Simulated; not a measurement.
# ZnS (F-43m): Ga_Zn, q = +1, part 2 of 2

How does the lattice of ZnS (F-43m) respond to Ga_Zn at charge +1, and which states lie at the filling edge? The model is a cell of 54 host atoms with 1 Zn taken out and 1 Ga put in.

Plane-wave PAW DFT, r2SCAN; relaxation and single points of a defect supercell at fixed charge in a uniform background.

So far: The structure; Relaxation, r2SCAN.

**3. Single point**

Level of this step: plane-wave PAW DFT, r2SCAN; single point of a charged defect supercell on the structure relaxed with r2SCAN; PAW set soft_1.

The relaxed structure is kept and the sampling changed to a 2×2×2 shifted mesh. This run also reports how far each state near the gap is spread.

The sampling is now a 2×2×2 shifted mesh.

Input file qp1.point/input.yaml:

```yaml
crystal:
  checkpoint: "../qp1.relax.run"
  host: checkpoint
total_charge: 1
basis:
  ecutwfc: 500
  xc_grid: 2
hamiltonian:
  xc: r2scan
  pseudopotentials: { kind: paw, paw: { folder: soft_1 } }
kpoints:
  mp_grid: { grid: [2, 2, 2], shift: [0.5, 0.5, 0.5] }
scf:
  occupations: { method: fermi_dirac, width: 0.01 }
  max_iter: 100
output:
  forces: true
  eigenvalues: true
  charged_corrections:
    epsilon: 6.09
    static_epsilon: 9.21
    defect_position: [0.666667, 0.333333, 0.666667]
  eigenstates: { localisation: true }
  populations: true
  band_densities: [{ bands: [v1, v1] }, { bands: [c1, c1] }]
  write_density: true
  write_potential: true
  volumetric_format: npy
checkpoint:
  read: "../qp1.relax.run"
  write: "../qp1.point.run"
  compress: false
  write_wavefunctions: false
  write_every: 100000
```

Started as:

```
$ dft run input.yaml --threads 4 --pin off --max-ram 15073MiB --backend cpu --events-out ev --progress --plain --runs-dir out
```

Numbers of over 12 decimals in the logs are rounded to 6 here.

The program printed:

```text
[...]
crystal.checkpoint: the structure is that of <dir>, a `relax` run, at its step 4: its result, under r2scan at a charge of 1 e; 54 atoms read, 0 with a starting moment; crystal.structure_sha256 for this input is
[...]
Crystal: 54 atoms, lattice volume = 1057.178 Å³
Basis set: ecut = 500 eV, 26813 PW (Γ), exchange–correlation on 180×180×180 points (8 copies of the dense FFT grid, shifted against one another)
Bands: 297, of which v1, the nominal top of the filled ones, is band 243 counted from 1 (242 counted from 0)
Symmetry: 1 space group operations
[...]
k-points: 4 of 8 (time reversal used)
[...]
Stability of the state it starts from, as read at its close in the unpolarized treatment: not read negative (Ritz values of 1 − χ₀K, real part plus size of imaginary part, from 1.0 to 1.1, by its mixing steps under no symmetry)
[...]
SCF iter   8: F=-114774.383872 eV  HF=-114774.383872 eV  |F-HF|=3.03e-9  |Δ(HF+E_count)|=   7.06e-7  Δρ=2.55e-6  dr2=5.47e-8  dr2_τ=5.92e-9  ethr=2.06e-11  ⟨swp⟩=17.8  Hψ=12489  notcnv=0
SCF 1 converged in 8 iterations: F = -114774.383872 eV  dr2 = 5.47e-8
[...]
SCF converged after 8 iterations
Free energy (F): -114774.383872 eV
[...]
Internal energy: -114774.383872 eV  (E = F + TS)
E sigma→0 (E₀):  -114774.383872 eV
Fermi energy:    7.042040 eV
[...]
--- Forces (eV/Å), atoms counted from 1 ---
  atom   1  Zn     0.01696411     0.02530286     0.02964902
  atom   2  S     -0.02704662    -0.02985544    -0.03396167
  [... 19 atoms left out ...]
  atom  22  S     -0.03994328    -0.04843635    -0.04762000
  [... 1 atom left out ...]
  atom  24  S      0.01484787    -0.00115654    -0.08718210
  atom  25  Zn     0.00961290     0.04358014     0.03002224
  [... 2 atoms left out ...]
  atom  28  S      0.01394161    -0.08945852     0.00575322
  [... 6 atoms left out ...]
  atom  35  Zn     0.01232928     0.03894693     0.02513494
  [... 4 atoms left out ...]
  atom  40  S     -0.08745996     0.01191148     0.01315554
  [... 2 atoms left out ...]
  atom  43  Zn     0.01864757     0.02566947     0.02477284
  [... 3 atoms left out ...]
  atom  47  Ga     0.01555194     0.01107268     0.01247573
  [... 3 atoms left out ...]
  atom  51  Zn     0.02818355     0.03443959     0.01932225
  [... 1 atom left out ...]
  atom  53  Zn     0.01975038     0.03189785     0.02401578
  [... 1 atom left out ...]
  max |Σ_I F_I| component: 6.70e-4 eV/Å
--- Charged-cell corrections in eV (Makov–Payne, q = +1.000 e, ε = 6.090 of the electrons, 9.210 with the ions) ---
[...]
E_corr1          = +0.335193  (monopole, q²α_M/2εL)
  F Makov-Payne    = n/a  (the rows are of the electrons' constant alone; dft place-levels tells what screens the charge)
[...]
--- Band table (eV) ---
[...]
[... further k-points left out ...]
--- Löwdin populations: 54 sites ---
  site symbol       q [e]
     0     Zn     10.6701
     1      S      7.1219
  [... 19 atoms left out ...]
    21      S      6.7778
  [... 1 atom left out ...]
    23      S      6.7793
    24     Zn     10.6719
  [... 2 atoms left out ...]
    27      S      6.7794
  [... 6 atoms left out ...]
    34     Zn     10.6720
  [... 4 atoms left out ...]
    39      S      6.7792
  [... 2 atoms left out ...]
    42     Zn     10.6713
  [... 3 atoms left out ...]
    46     Ga     12.6818
  [... 3 atoms left out ...]
    50     Zn     10.6719
  [... 1 atom left out ...]
    52     Zn     10.6714
  [... 1 atom left out ...]
  spilling = 0.010110 (of n_electrons = 486.000000)
--- Band densities, each state counted as filled ---
  window                                       electrons  max residual (eV)  cut levels
  bands: [v1, v1]                               2.000000             2.9e-9           0
  bands: [c1, c1]                               2.000000             1.2e-4           0
```

It took 2.8 min on 4 threads of Arm Neoverse V2, shared host; peak memory 7.2 GiB.

The column dr2 measures how far the density is from self-consistency, as an energy; F and HF (Harris–Foulkes) agree once it is small.

Under r2SCAN at a 2×2×2 shifted mesh the largest force component on this structure is 0.09 eV/Å.

States next to the filling edge at the first k-point, on the run's own zero (eigenstates.tsv). The participation number counts the atoms that a state is spread over, of 54; bands count from 0.

| spin | band | energy (eV) | occupation | participation | largest share on | share |
| --- | --- | --- | --- | --- | --- | --- |
| both | 237 | 4.929 | 2.00 | 35.4 | S26 | 0.04 |
| both | 238 | 5.052 | 2.00 | 38.6 | S14 | 0.05 |
| both | 239 | 5.118 | 2.00 | 41.1 | S2 | 0.04 |
| both | 240 | 5.120 | 2.00 | 41.1 | S32 | 0.04 |
| both | 241 | 5.541 | 2.00 | 38.4 | S8 | 0.04 |
| both | 242 | 5.543 | 2.00 | 38.4 | S50 | 0.04 |
| both | 243 | 8.535 | 0.00 | 23.0 | Ga47 | 0.14 |
| both | 244 | 9.114 | 0.00 | 31.1 | Ga47 | 0.11 |
| both | 245 | 9.523 | 0.00 | 40.6 | Ga47 | 0.06 |
| both | 246 | 9.654 | 0.00 | 46.5 | S22 | 0.04 |
| both | 247 | 9.658 | 0.00 | 27.8 | Ga47 | 0.10 |

Under r2SCAN at the first k-point of a 2×2×2 shifted mesh, the highest filled state is spread over 38 of 54 atoms, and the lowest empty one, 2.99 eV above it, is spread over 23 of 54 atoms.

Valence electrons by atom (Löwdin), nearest atoms first, with the excess over far atoms of the same element, which can also hold differences between inequivalent host sites (the log counts sites from 0):

| atom | distance from the centre (Å) | electrons | excess |
| --- | --- | --- | --- |
| Ga47 | 0.01 | 12.682 | - |
| S22 | 2.29 | 6.778 | -0.345 |
| S28 | 2.30 | 6.779 | -0.344 |
| S24 | 2.30 | 6.779 | -0.344 |
| S40 | 2.31 | 6.779 | -0.344 |
| Zn53 | 3.84 | 10.671 | 0.000 |
| Zn25 | 3.84 | 10.672 | 0.001 |
| Zn35 | 3.84 | 10.672 | 0.001 |

Smooth density of the highest filled band in the ac plane at fractional y = 0.333, through the centre, with atoms of Zn and Ga within 0.45 Å of it.

Values in units of 1e-2 Å⁻³, 13 rows by 16 columns, each cell a mean:
```
1.0 0.1 0.5 0.4 0.1 0.6 0.1 0.2 0.3 0.1 0.3 0.5 0.2 0.7 0.3 0.1
0.0 0.0 0.4 1.0 0.5 0.1 0.0 0.1 0.5 0.3 0.0 0.0 0.1 0.6 0.9 0.3
0.1 0.0 0.0 0.2 0.4 0.2 0.0 0.0 0.1 0.1 0.1 0.0 0.0 0.1 0.3 0.3
0.3 0.0 0.0 0.0 0.2 0.5 0.0 0.0 0.0 0.0 0.1 0.0 0.0 0.0 0.0 0.4
1.3 0.1 0.3 0.2 0.1 1.4 0.1 0.1 0.2 0.0 0.1 0.1 0.1 0.1 0.0 0.4
0.1 0.1 0.4 0.7 0.3 0.1 0.0 0.1 0.4 0.2 0.0 0.0 0.1 0.3 0.3 0.1
0.0 0.0 0.1 0.4 0.6 0.2 0.0 0.0 0.1 0.2 0.2 0.0 0.0 0.1 0.3 0.2
0.0 0.0 0.0 0.1 0.2 0.1 0.0 0.0 0.0 0.1 0.1 0.0 0.0 0.0 0.0 0.1
1.3 0.1 0.1 0.1 0.4 2.4 0.2 0.2 0.1 0.1 1.4 0.7 0.1 0.2 0.1 0.7
0.2 0.1 0.5 0.6 0.1 0.2 0.2 0.4 0.8 0.2 0.1 0.2 0.2 0.8 0.5 0.1
0.1 0.0 0.2 0.7 0.5 0.1 0.0 0.1 0.5 0.5 0.2 0.0 0.1 0.4 0.8 0.4
0.1 0.0 0.0 0.1 0.2 0.1 0.0 0.0 0.0 0.1 0.1 0.0 0.0 0.0 0.1 0.2
1.1 0.0 0.1 0.0 0.3 1.1 0.0 0.0 0.0 0.1 1.2 0.4 0.1 0.1 0.0 1.0
```
Columns run along a (11.4 Å), rows up along c (11.4 Å). Atoms in or near the plane, at fractional coordinates: Zn at (0.00, 0.00), Zn at (0.00, 0.33), Zn at (0.00, 0.67), Zn at (0.33, 0.00), Zn at (0.33, 0.33), Zn at (0.33, 0.67), Zn at (0.67, 0.00), Zn at (0.67, 0.33), Ga at (0.67, 0.67).

Smooth density of the lowest empty band in the ac plane at fractional y = 0.333, through the centre, with atoms of Zn and Ga within 0.45 Å of it.

Values in units of 1e-2 Å⁻³, 13 rows by 16 columns, each cell a mean:
```
 0.1  0.0  0.0  0.1  0.0  0.3  0.3  0.2  0.4  0.3  0.3  0.2  0.0  0.0  0.0  0.0
 0.0  0.0  0.0  0.1  0.1  0.0  0.1  0.2  2.1  2.8  0.6  0.1  0.0  0.1  0.1  0.0
 0.0  0.0  0.0  0.0  0.0  0.0  0.0  0.1  0.5  1.2  0.9  0.3  0.1  0.0  0.0  0.0
 0.2  0.1  0.0  0.1  0.1  0.2  0.1  0.1  1.4  7.0  2.7  5.2  0.9  0.0  0.1  0.2
 0.7  0.2  0.1  0.1  0.2  0.8  0.2  0.2  0.9  3.5 -8.2  0.9  2.7  0.6  0.4  0.3
 0.6  0.4  0.2  0.6  0.3  0.3  0.6  0.3  1.8  2.5  2.3  5.9  2.2  1.8  2.5  0.2
 0.6  0.5  0.2  0.1  0.2  0.1  0.3  0.6  0.4  0.9  0.5  0.4  0.4  0.3  1.0  0.2
 0.6  0.5  0.2  0.1  0.0  0.0  0.1  0.3  0.6  0.5  0.1  0.1  0.0  0.0  0.1  0.2
 0.8  0.4  0.1  0.1  0.0  0.1  0.1  0.1  0.2  0.4  0.8  0.3  0.0  0.0  0.0  0.3
 0.2  0.2  0.2  0.4  0.1  0.0  0.0  0.0  0.4  0.3  0.2  0.1  0.0  0.1  0.1  0.0
 0.0  0.0  0.1  0.4  0.3  0.1  0.1  0.1  0.2  0.4  0.1  0.0  0.0  0.0  0.1  0.0
 0.0  0.0  0.0  0.1  0.2  0.3  0.4  0.4  0.3  0.3  0.1  0.1  0.0  0.0  0.0  0.0
 0.1  0.0  0.0  0.1  0.2  0.7  0.6  0.6  0.6  0.5  0.7  0.2  0.1  0.0  0.0  0.1
```
Columns run along a (11.4 Å), rows up along c (11.4 Å). Atoms in or near the plane, at fractional coordinates: Zn at (0.00, 0.00), Zn at (0.00, 0.33), Zn at (0.00, 0.67), Zn at (0.33, 0.00), Zn at (0.33, 0.33), Zn at (0.33, 0.67), Zn at (0.67, 0.00), Zn at (0.67, 0.33), Ga at (0.67, 0.67).

Valence density in the ac plane at fractional y = 0.333, through the centre, with atoms of Zn and Ga within 0.45 Å of it. It is the smooth field of the valence electrons, not physical close to the nuclei.

Ten steps, logarithmic in the rise over the least value, from '_' (0 e/Å³) to '@' (31 e/Å³), each cell a mean:
```
%%##--............--##%%++::............==##%%++::..........::**
----::....::::::::..::----......::::::....::--::......::::::....
..______....::::::....________..::::::::....______....::::::::..
__________....::::....__________..::::::....__________..::::::..
______________........____________..........____________........
..____________....::..______________....::..______________..::::
==::__________..::++++--..__________..--++++::..__________..==++
@@**::..______..::**@@%%==..________..--##@@##--..________..==%%
%%##--............--##%%++::..........::++%%%%==::..........::++
::--::....::::::::..::--::......::::::::..::--::....::::::::....
________....::::::....________..::::::::....______....::::::::..
__________....::::....__________..::::::....__________..::::::..
______________........______________........____________........
..______________......______________........______________......
==..__________..::==++--..__________..::====::..__________..--++
@@**::________..::**@@%%==..________..--##@@##--..________..==%%
@@##--............--##%%**::..........::++%%%%++::..........::**
----::....::::::::..::----::....::::::....::----......::::::..::
......__....::::::........____..::::::::..............::::::::..
__________....::::....__________..::::::....__________..::::::..
______________........____________..........____________........
..____________....::..______________........______________......
==::__________..::++++--..__________..--++++--..__________..==++
@@**::________..::**@@%%==..________..--##@@%%--..________..==%%
```
Columns run along a (11.4 Å), rows up along c (11.4 Å). Atoms in or near the plane, at fractional coordinates: Zn at (0.00, 0.00), Zn at (0.00, 0.33), Zn at (0.00, 0.67), Zn at (0.33, 0.00), Zn at (0.33, 0.33), Zn at (0.33, 0.67), Zn at (0.67, 0.00), Zn at (0.67, 0.33), Ga at (0.67, 0.67).

From the caveats of place-levels on the r2SCAN run of this state at a 2×2×2 shifted mesh, each cut to its opening words:

- charge +1: it parts from the run at its places by a charge that spreads by about 1.8 Å along one vector (1.6 Å or more is wide), by its potential at epsilon 6.09, taken [...]
- charge +1: its alignment with the host at atomic sites is doubtful: the mean over the far sites moves by -0.0641 eV from their farther parts to their nearer, more than [...]

**4. Results**

- charge: +1
- total moment: none, the run has no spin polarisation
- energy gained in the first finished relaxation of this state as set up: 0.76 eV, from the randomly displaced start
- largest displacement from the ideal sites: 0.05 Å
- neighbours of Ga47: S 2.30, S 2.30, S 2.30, S 2.30, Zn 3.84, Zn 3.84, Zn 3.84, Zn 3.84, Zn 3.84, Zn 3.84, Zn 3.84, Zn 3.84, Zn 3.84, Zn 3.85 Å
- move of Ga47 off its site: 0.00 Å
- highest filled state at the first k-point: spread over 38 of 54 atoms
- lowest empty state at the first k-point: 2.99 eV above it, spread over 23 of 54 atoms

What this shows: At charge +1 the cell relaxes by 0.76 eV from its start (a figure that depends in part on that start) in its first finished relaxation; after the last one (r2SCAN) atoms stand up to 0.05 Å from the ideal sites; at the first k-point the highest filled state is spread over 38 of 54 atoms and the lowest empty one lies 2.99 eV above it. place-levels (r2SCAN) holds charge +1 at 0 μB, and puts (+1/0) at 2.81 eV (no change of the lowest state) above the valence top, with a gap of 2.70 eV. The energy fell by 0.765 eV from the randomly displaced start; against the sites as typed, Zn25 ends farthest off, by 0.05 Å, once the mean shift is taken out. Against a neutral run at the same places, place-levels reads the difference in charge as wide (1.76 Å where it is widest against the cell, wide from 1.62 Å); the carrier so read can be that of either run. Keep in mind: r2SCAN makes the gap too small and tends to spread out bound carriers.

[Logs are printed without paths, hosts, clocks, repeated set-up lines and the standing remarks that a program may print on its own settings, such as how far it seeks lower states.]

[Hosts, paths, dates, database ids (printed as entryN), source tags and the programs' standing remarks are cut or masked in the printed files.]

[A defect's name tells the site on which it was built; relaxed atoms can leave that site.]

[For some hosts the program warned that the k-mesh of the response run may be too coarse for force constants and the static dielectric constant; such warnings are not shown here.]
